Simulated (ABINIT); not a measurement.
# MgO (P6_3/mmc): bands and cutoff in G0W0 with ABINIT, part 2 of 2

Aim: raise bands and screening cutoff together for MgO (P6_3/mmc) and follow gap and time.

ABINIT 10.8.3; LDA and many-body steps on it, plane waves. Known limits of the many-body steps: not at the basis limit; coarse k mesh.

So far. Step 3 (Screening, 3×3×4 mesh, 155 bands, screening to 149.7 eV): Local fields lower ε∞ by 7 %. On a Γ-centred mesh this coarse the value itself is usually too large, while a short band sum pulls it down. Step 4 (155 bands, 149.7 eV): The gap on the mesh goes from 3.37 eV to 5.65 eV, a correction of +2.29 eV.

## Step 6: 237 bands, 203.5 eV

This step: G0W0 on LDA, plane waves, norm-conserving pseudopotentials.

run.abi reads:

```
acell 3*1.0 Angstrom
rprim 
  3.486377862706 0.000000000024 0.000000000000
  -1.743188931373 3.019291796283 0.000000000000
  0.000000000000 0.000000000000 4.178041220000
ntypat 2
znucl 12 8
natom 4
typat 1 1 2 2
xred 
  0.666666666667 0.333333333333 0.750000000000
  0.333333333333 0.666666666667 0.250000000000
  0.666666666667 0.333333333333 0.250000000000
  0.333333333333 0.666666666667 0.750000000000
pp_dirpath "pseudos"
pseudos "Mg.upf, O.upf"
ecut 38
ngkpt 3 3 4
nshiftk 1
shiftk 0 0 0
kptopt 1
chksymbreak 0
istwfk *1
occopt 1
irdwfk 1
optdriver 4
nband 237
gwcalctyp 0
ecutsigx 38
symsigma 1
nkptgw 2
kptgw 
  0.0000000000 0.0000000000 0.0000000000
  0.0000000000 0.0000000000 0.5000000000
bdgw 
  14 18
  13 18
ecuteps 7.48
irdscr 1
ppmodel 1
indata_prefix "in"
outdata_prefix "out"
tmpdata_prefix "tmp"
```

On the command line:

```bash
> OMP_NUM_THREADS=1 mpirun -n 4 abinit run.abi > log
```

The log of the run:

```text
.Version 10.8.3 of ABINIT. v10.8.2 released Aug 2026.

 Symmetries : space group P6_3/m m c (#194); Bravais hP (primitive hexag.)
[... echo of the input left out ...]
== DATASET  1 ==================================================================
-   mpi_nproc: 4, omp_nthreads: 1 (-1 if OMP is not activated)

--- !DatasetInfo
iteration_state: {dtset: 1, }
dimensions: {natom: 4, nkpt: 9, mband: 237, nsppol: 1, nspinor: 1, nspden: 1, mpw: 3333, }
cutoff_energies: {ecut:  38.0, pawecutdg:  -1.0, }
electrons: {nelect:   3.20000000E+01, charge:   0.00000000E+00, occopt:   1.00000000E+00, tsmear:   1.00000000E-02, }

 SIGMA: Calculation of the GW corrections

 Based on a program developped by R.W. Godby, V. Olevano, G. Onida, and L. Reining.
 Incorporated in ABINIT by V. Olevano, G.-M. Rignanese, and M. Torrent.
.Using double precision arithmetic ; gwpc =  8

[... cell and pseudopotentials left out ...]
--------------------------------------------------------------------------------

 ==== K-mesh for the wavefunctions ====
 Number of points in the irreducible wedge :     9
[... list of points left out ...]
 Together with 24 symmetry operations and time-reversal symmetry
 yields    36 points in the full Brillouin Zone.

 ==== Q-mesh for screening function ====
 Number of points in the irreducible wedge :     9
[... list of points left out ...]
 Together with 24 symmetry operations and time-reversal symmetry
 yields    36 points in the full Brillouin Zone.

 vcoul_init : cutoff-mode = AUXILIARY_FUNCTION
 q-points for optical limit:   1
     1)      0.000010    0.000020    0.000030
 setmesh: FFT mesh size selected  =    36x   36x   48
          total number of points  =        62208

 Number of electrons calculated from density =   32.0000; Expected =   32.0000
[...]
number of omega for Sigma on real axis              0
 max omega for Sigma on real axis  [eV]           0.00
 zcut for avoiding poles [eV]                     0.10

 EPSILON^-1 parameters (SCR file):
 dimension of the eps^-1 matrix on file            279
 dimension of the eps^-1 matrix used               279
 number of plane-waves for wavefunctions          3327
 number of bands                                   237
 number of q-points in IBZ                           9
 number of frequencies                               2
 number of real frequencies                          1
 number of imag frequencies                          1

 matrix elements of self-energy operator (all in [eV])

 Perturbative Calculation

--- !SelfEnergy_ee
iteration_state: {dtset: 1, }
kpoint     : [   0.000,    0.000,    0.000, ]
spin       : 1
KS_gap     :    3.366
QP_gap     :    5.768
Delta_QP_KS:    2.401
data: !SigmaeeData |
     Band     E0 <VxcDFT>   SigX SigC(E0)      Z dSigC/dE  Sig(E)    E-E0       E
       14   2.123 -18.920 -24.451   3.748   0.799  -0.252 -20.345  -1.424   0.699
       15   2.123 -18.920 -24.451   3.748   0.799  -0.252 -20.345  -1.424   0.699
       16   2.920 -19.927 -25.206   3.673   0.800  -0.250 -21.212  -1.285   1.635
[...]
--- !SelfEnergy_ee
iteration_state: {dtset: 1, }
kpoint     : [   0.000,    0.000,    0.500, ]
spin       : 1
KS_gap     :    7.649
QP_gap     :   10.456
Delta_QP_KS:    2.807
data: !SigmaeeData |
     Band     E0 <VxcDFT>   SigX SigC(E0)      Z dSigC/dE  Sig(E)    E-E0       E
[...]
17   9.284 -12.548  -7.592  -3.380   0.847  -0.181 -11.214   1.334  10.618
       18   9.284 -12.548  -7.592  -3.380   0.847  -0.181 -11.214   1.334  10.618

== END DATASET(S) ==============================================================
================================================================================

 -outvars: echo values of variables after computation  --------
           etotal      0.0000000000E+00
            nband         237
             nkpt           9
          spgroup         194
 [... the other variables as echoed above ...]

 Calculation completed.
```

It took 24 s on 4 MPI ranks of Arm Neoverse V1, shared host; peak memory 1.2 GiB.

This step gave:

| Item | Value |
| --- | --- |
| G0W0 gap on the points computed | 5.768 eV |
| starting gap on the mesh | 3.366 eV |
| k of the valence top | 0, 0, 0 |
| k of the conduction bottom | 0, 0, 0 |
| Z at the valence top | 0.8 |
| Z at the conduction bottom | 0.858 |
| least direct G0W0 gap on the computed points | 5.768 eV |

Against G0W0 in ABINIT (3×3×4 mesh, 155 bands, screening to 149.7 eV, Godby-Needs plasmon pole), the gap moves by +0.115 eV.

## Step 7: Screening, 3×3×4 mesh, 353 bands, screening to 269.4 eV

This step: RPA screening on LDA, plane waves, norm-conserving pseudopotentials.

Edit run.abi of step 6 so:

```diff
@@ -25,17 +25,8 @@
 irdwfk 1
-optdriver 4
-nband 237
-gwcalctyp 0
-ecutsigx 38
-symsigma 1
-nkptgw 2
-kptgw 
-  0.0000000000 0.0000000000 0.0000000000
-  0.0000000000 0.0000000000 0.5000000000
-bdgw 
-  14 18
-  13 18
-ecuteps 7.48
-irdscr 1
-ppmodel 1
+optdriver 3
+nband 353
+ecuteps 9.9
+inclvkb 2
+awtr 1
+symchi 1
 indata_prefix "in"
```

The log of the run:

```text
.Version 10.8.3 of ABINIT. v10.8.2 released Aug 2026.

 Symmetries : space group P6_3/m m c (#194); Bravais hP (primitive hexag.)
[... echo of the input left out ...]
== DATASET  1 ==================================================================
-   mpi_nproc: 4, omp_nthreads: 1 (-1 if OMP is not activated)

--- !DatasetInfo
iteration_state: {dtset: 1, }
dimensions: {natom: 4, nkpt: 9, mband: 353, nsppol: 1, nspinor: 1, nspden: 1, mpw: 3333, }
cutoff_energies: {ecut:  38.0, pawecutdg:  -1.0, }
[...]
--------------------------------------------------------------------------------
[... chi0 elements left out ...]
 For q-point:  0.000010 0.000020 0.000030
  dielectric constant =   2.9943
  dielectric constant without local fields =   3.2422

  Average fulfillment of the sum rule on Im[epsilon] for q-point    1 :     87.76  [%]
[... wings left out ...]
  q-point number  2        q = ( 0.333333, 0.000000, 0.000000) [r.l.u.]
--------------------------------------------------------------------------------
[... chi0 elements left out ...]
  Average fulfillment of the sum rule on Im[epsilon] for q-point    2 :     91.86  [%]

 [... 7 further q-points ...]
```

Wall time 2.9 min (4 MPI ranks); peak memory 1.7 GiB; 11 min of CPU time.

Numbers from this step:

```
ε∞ with local fields, on this mesh, along the program's q direction : 2.994
the same without local fields                                       : 3.242
plasma frequency                                                    : 31.67 eV
plane waves in the screening matrix                                 : 443
```

## Step 8: 353 bands, 269.4 eV

This step: G0W0 on LDA, plane waves, norm-conserving pseudopotentials.

Edit run.abi of step 7 so:

```diff
@@ -25,8 +25,17 @@
 irdwfk 1
-optdriver 3
+optdriver 4
 nband 353
+gwcalctyp 0
+ecutsigx 38
+symsigma 1
+nkptgw 2
+kptgw 
+  0.0000000000 0.0000000000 0.0000000000
+  0.0000000000 0.0000000000 0.5000000000
+bdgw 
+  14 18
+  13 18
 ecuteps 9.9
-inclvkb 2
-awtr 1
-symchi 1
+irdscr 1
+ppmodel 1
 indata_prefix "in"
```

The log of the run:

```text
.Version 10.8.3 of ABINIT. v10.8.2 released Aug 2026.

 Symmetries : space group P6_3/m m c (#194); Bravais hP (primitive hexag.)
[... echo of the input left out ...]
== DATASET  1 ==================================================================
-   mpi_nproc: 4, omp_nthreads: 1 (-1 if OMP is not activated)

--- !DatasetInfo
iteration_state: {dtset: 1, }
dimensions: {natom: 4, nkpt: 9, mband: 353, nsppol: 1, nspinor: 1, nspden: 1, mpw: 3333, }
cutoff_energies: {ecut:  38.0, pawecutdg:  -1.0, }
[...]
Band     E0 <VxcDFT>   SigX SigC(E0)      Z dSigC/dE  Sig(E)    E-E0       E
[...]
17   9.284 -12.548  -7.592  -3.450   0.846  -0.182 -11.274   1.274  10.558
       18   9.284 -12.548  -7.592  -3.450   0.846  -0.182 -11.274   1.274  10.558

== END DATASET(S) ==============================================================
================================================================================

 -outvars: echo values of variables after computation  --------
           etotal      0.0000000000E+00
            nband         353
             nkpt           9
          spgroup         194
 [... the other variables as echoed above ...]

 Calculation completed.
```

Wall time 82 s (4 MPI ranks); peak memory 1.9 GiB; 5.5 min of CPU time.

Numbers from this step:

* G0W0 gap on the points computed: 5.847 eV
* starting gap on the mesh: 3.366 eV
* k of the valence top: 0, 0, 0
* k of the conduction bottom: 0, 0, 0
* least direct G0W0 gap on the computed points: 5.847 eV

Against G0W0 in ABINIT (3×3×4 mesh, 237 bands, screening to 203.5 eV, Godby-Needs plasmon pole), the gap moves by +0.079 eV.

## Step 9: Screening, 3×3×4 mesh, 534 bands, screening to 359.2 eV

This step: RPA screening on LDA, plane waves, norm-conserving pseudopotentials.

Edit run.abi of step 8 so:

```diff
@@ -25,17 +25,8 @@
 irdwfk 1
-optdriver 4
-nband 353
-gwcalctyp 0
-ecutsigx 38
-symsigma 1
-nkptgw 2
-kptgw 
-  0.0000000000 0.0000000000 0.0000000000
-  0.0000000000 0.0000000000 0.5000000000
-bdgw 
-  14 18
-  13 18
-ecuteps 9.9
-irdscr 1
-ppmodel 1
+optdriver 3
+nband 534
+ecuteps 13.2
+inclvkb 2
+awtr 1
+symchi 1
 indata_prefix "in"
```

The log of the run:

```text
.Version 10.8.3 of ABINIT. v10.8.2 released Aug 2026.

 Symmetries : space group P6_3/m m c (#194); Bravais hP (primitive hexag.)
[... echo of the input left out ...]
== DATASET  1 ==================================================================
-   mpi_nproc: 4, omp_nthreads: 1 (-1 if OMP is not activated)

--- !DatasetInfo
iteration_state: {dtset: 1, }
dimensions: {natom: 4, nkpt: 9, mband: 534, nsppol: 1, nspinor: 1, nspden: 1, mpw: 3333, }
cutoff_energies: {ecut:  38.0, pawecutdg:  -1.0, }
[...]
--------------------------------------------------------------------------------
[... chi0 elements left out ...]
 For q-point:  0.000010 0.000020 0.000030
  dielectric constant =   2.9928
  dielectric constant without local fields =   3.2430

  Average fulfillment of the sum rule on Im[epsilon] for q-point    1 :     96.22  [%]
[... wings left out ...]
  q-point number  2        q = ( 0.333333, 0.000000, 0.000000) [r.l.u.]
--------------------------------------------------------------------------------
[... chi0 elements left out ...]
  Average fulfillment of the sum rule on Im[epsilon] for q-point    2 :     99.57  [%]

 [... 7 further q-points ...]
```

The job ended after 8.3 min (4 MPI ranks; peak memory 2.6 GiB).

Numbers from this step:

```yaml
eps_infinity_with_local_fields_on_this_mesh_along_the_program_s_q_direction: 2.993
the_same_without_local_fields: 3.243
plasma_frequency: 31.67 eV
plane_waves_in_the_screening_matrix: 709
```

## Step 10: 534 bands, 359.2 eV

This step: G0W0 on LDA, plane waves, norm-conserving pseudopotentials.

Edit run.abi of step 9 so:

```diff
@@ -25,8 +25,17 @@
 irdwfk 1
-optdriver 3
+optdriver 4
 nband 534
+gwcalctyp 0
+ecutsigx 38
+symsigma 1
+nkptgw 2
+kptgw 
+  0.0000000000 0.0000000000 0.0000000000
+  0.0000000000 0.0000000000 0.5000000000
+bdgw 
+  14 18
+  13 18
 ecuteps 13.2
-inclvkb 2
-awtr 1
-symchi 1
+irdscr 1
+ppmodel 1
 indata_prefix "in"
```

The log of the run:

```text
.Version 10.8.3 of ABINIT. v10.8.2 released Aug 2026.

 Symmetries : space group P6_3/m m c (#194); Bravais hP (primitive hexag.)
[... echo of the input left out ...]
== DATASET  1 ==================================================================
-   mpi_nproc: 4, omp_nthreads: 1 (-1 if OMP is not activated)

--- !DatasetInfo
iteration_state: {dtset: 1, }
dimensions: {natom: 4, nkpt: 9, mband: 534, nsppol: 1, nspinor: 1, nspden: 1, mpw: 3333, }
cutoff_energies: {ecut:  38.0, pawecutdg:  -1.0, }
[...]
Band     E0 <VxcDFT>   SigX SigC(E0)      Z dSigC/dE  Sig(E)    E-E0       E
[...]
17   9.284 -12.548  -7.592  -3.513   0.845  -0.183 -11.327   1.221  10.505
       18   9.284 -12.548  -7.592  -3.513   0.845  -0.183 -11.327   1.221  10.505

== END DATASET(S) ==============================================================
================================================================================

 -outvars: echo values of variables after computation  --------
           etotal      0.0000000000E+00
            nband         534
             nkpt           9
          spgroup         194
 [... the other variables as echoed above ...]

 Calculation completed.
```

The job ended after 5.1 min (4 MPI ranks; peak memory 3.3 GiB; 20 min of CPU time).

Numbers from this step:

```yaml
g0w0_gap_on_the_points_computed: 5.909 eV
starting_gap_on_the_mesh: 3.366 eV
k_of_the_valence_top: 0, 0, 0
k_of_the_conduction_bottom: 0, 0, 0
least_direct_g0w0_gap_on_the_computed_points: 5.909 eV
```

Against G0W0 in ABINIT (3×3×4 mesh, 353 bands, screening to 269.4 eV, Godby-Needs plasmon pole), the gap moves by +0.062 eV.

## Step 11: Screening, 3×3×4 mesh, 785 bands, screening to 466.9 eV

This step: RPA screening on LDA, plane waves, norm-conserving pseudopotentials.

Edit run.abi of step 10 so:

```diff
@@ -25,17 +25,8 @@
 irdwfk 1
-optdriver 4
-nband 534
-gwcalctyp 0
-ecutsigx 38
-symsigma 1
-nkptgw 2
-kptgw 
-  0.0000000000 0.0000000000 0.0000000000
-  0.0000000000 0.0000000000 0.5000000000
-bdgw 
-  14 18
-  13 18
-ecuteps 13.2
-irdscr 1
-ppmodel 1
+optdriver 3
+nband 785
+ecuteps 17.16
+inclvkb 2
+awtr 1
+symchi 1
 indata_prefix "in"
```

The log of the run:

```text
.Version 10.8.3 of ABINIT. v10.8.2 released Aug 2026.

 Symmetries : space group P6_3/m m c (#194); Bravais hP (primitive hexag.)
[... echo of the input left out ...]
== DATASET  1 ==================================================================
-   mpi_nproc: 4, omp_nthreads: 1 (-1 if OMP is not activated)

--- !DatasetInfo
iteration_state: {dtset: 1, }
dimensions: {natom: 4, nkpt: 9, mband: 785, nsppol: 1, nspinor: 1, nspden: 1, mpw: 3333, }
cutoff_energies: {ecut:  38.0, pawecutdg:  -1.0, }
[...]
--------------------------------------------------------------------------------
[... chi0 elements left out ...]
 For q-point:  0.000010 0.000020 0.000030
  dielectric constant =   2.9922
  dielectric constant without local fields =   3.2434

  Average fulfillment of the sum rule on Im[epsilon] for q-point    1 :    102.70  [%]
[... wings left out ...]
  q-point number  2        q = ( 0.333333, 0.000000, 0.000000) [r.l.u.]
--------------------------------------------------------------------------------
[... chi0 elements left out ...]
  Average fulfillment of the sum rule on Im[epsilon] for q-point    2 :    105.42  [%]

 [... 7 further q-points ...]
```

The job ended after 24 min (4 MPI ranks; peak memory 4.3 GiB; 1.6 h of CPU time).

This step gave:

```yaml
eps_infinity_with_local_fields_on_this_mesh_along_the_program_s_q_direction: 2.992
the_same_without_local_fields: 3.243
plasma_frequency: 31.67 eV
plane_waves_in_the_screening_matrix: 999
```

## Step 12: 785 bands, 466.9 eV

This step: G0W0 on LDA, plane waves, norm-conserving pseudopotentials.

Edit run.abi of step 11 so:

```diff
@@ -25,8 +25,17 @@
 irdwfk 1
-optdriver 3
+optdriver 4
 nband 785
+gwcalctyp 0
+ecutsigx 38
+symsigma 1
+nkptgw 2
+kptgw 
+  0.0000000000 0.0000000000 0.0000000000
+  0.0000000000 0.0000000000 0.5000000000
+bdgw 
+  14 18
+  13 18
 ecuteps 17.16
-inclvkb 2
-awtr 1
-symchi 1
+irdscr 1
+ppmodel 1
 indata_prefix "in"
```

The log of the run:

```text
.Version 10.8.3 of ABINIT. v10.8.2 released Aug 2026.

 Symmetries : space group P6_3/m m c (#194); Bravais hP (primitive hexag.)
[... echo of the input left out ...]
== DATASET  1 ==================================================================
-   mpi_nproc: 4, omp_nthreads: 1 (-1 if OMP is not activated)

--- !DatasetInfo
iteration_state: {dtset: 1, }
dimensions: {natom: 4, nkpt: 9, mband: 785, nsppol: 1, nspinor: 1, nspden: 1, mpw: 3333, }
cutoff_energies: {ecut:  38.0, pawecutdg:  -1.0, }
[...]
Band     E0 <VxcDFT>   SigX SigC(E0)      Z dSigC/dE  Sig(E)    E-E0       E
[...]
17   9.284 -12.548  -7.592  -3.555   0.845  -0.183 -11.363   1.185  10.469
       18   9.284 -12.548  -7.592  -3.555   0.845  -0.183 -11.363   1.185  10.469

== END DATASET(S) ==============================================================
================================================================================

 -outvars: echo values of variables after computation  --------
           etotal      0.0000000000E+00
            nband         785
             nkpt           9
          spgroup         194
 [... the other variables as echoed above ...]

 Calculation completed.
```

Run time: 15 min. Hardware: 4 MPI ranks; peak memory 6.1 GiB; 59 min of CPU time.

This step gave:

* G0W0 gap on the points computed: 5.948 eV
* starting gap on the mesh: 3.366 eV
* k of the valence top: 0, 0, 0
* k of the conduction bottom: 0, 0, 0
* least direct G0W0 gap on the computed points: 5.948 eV

Against G0W0 in ABINIT (3×3×4 mesh, 534 bands, screening to 359.2 eV, Godby-Needs plasmon pole), the gap moves by +0.039 eV.

## Step 13: Side by side

Times are wall times on 4 MPI ranks of Arm Neoverse V1, shared host. The host was busy with other work, so they are no guide to cost. A run's time includes the screening step that it read.

| run | mesh | bands | screening cutoff (eV) | DFT gap (eV) | gap on the mesh (eV) | direct (eV) | ε∞ used | time |
| --- | --- | --- | --- | --- | --- | --- | --- | --- |
| 155 bands, 149.7 eV | 3×3×4 | 155 | 149.7 | 3.366 | 5.653 | 5.653 | 3.00 | 41 s |
| 237 bands, 203.5 eV | 3×3×4 | 237 | 203.5 | 3.366 | 5.768 | 5.768 | 3.00 | 88 s |
| 353 bands, 269.4 eV | 3×3×4 | 353 | 269.4 | 3.366 | 5.847 | 5.847 | 2.99 | 4.2 min |
| 534 bands, 359.2 eV | 3×3×4 | 534 | 359.2 | 3.366 | 5.909 | 5.909 | 2.99 | 13 min |
| 785 bands, 466.9 eV | 3×3×4 | 785 | 466.9 | 3.366 | 5.948 | 5.948 | 2.99 | 39 min |

## Step 14: What came out

```json
{
 "155 bands, 149.7 eV": "5.653 eV",
 "237 bands, 203.5 eV": "5.768 eV",
 "353 bands, 269.4 eV": "5.847 eV",
 "534 bands, 359.2 eV": "5.909 eV",
 "785 bands, 466.9 eV": "5.948 eV",
 "known limits": "not at the basis limit; coarse k mesh"
}
```

In words: From the first rung to the last the gap moves by +0.29 eV for 57 times the time. In the G0W0 runs levels were corrected at 2 k points alone, so a gap called «on the mesh» is the least over those, and an edge elsewhere would be missed. The 3×3×4 mesh is coarse for this cell, which bears on the long-range parts of exchange and screening.

[Paths, hosts, dates, memory and timing lines, banners, echoed tables and standing remarks are left out of the program output.]

[Logs are printed without paths, hosts, clocks, repeated set-up lines and the standing remarks that a program may print on its own settings, such as how far it seeks lower states.]

[Runs of the session that timed out or met a known fault of the program may be left out.]

[Hosts, paths, dates, database ids (printed as entryN), source tags and the programs' standing remarks are cut or masked in the printed files.]

[G0W0 gaps are taken among the corrected bands and points alone; a level outside them can change the order at an edge.]

[Where the unnamed code stands beside ABINIT at settings called matched, ABINIT's density can come from a denser mesh and the files from another edition; pairs whose starting gaps differed by over 0.03 eV were left out, so agreement reads better than it is.]
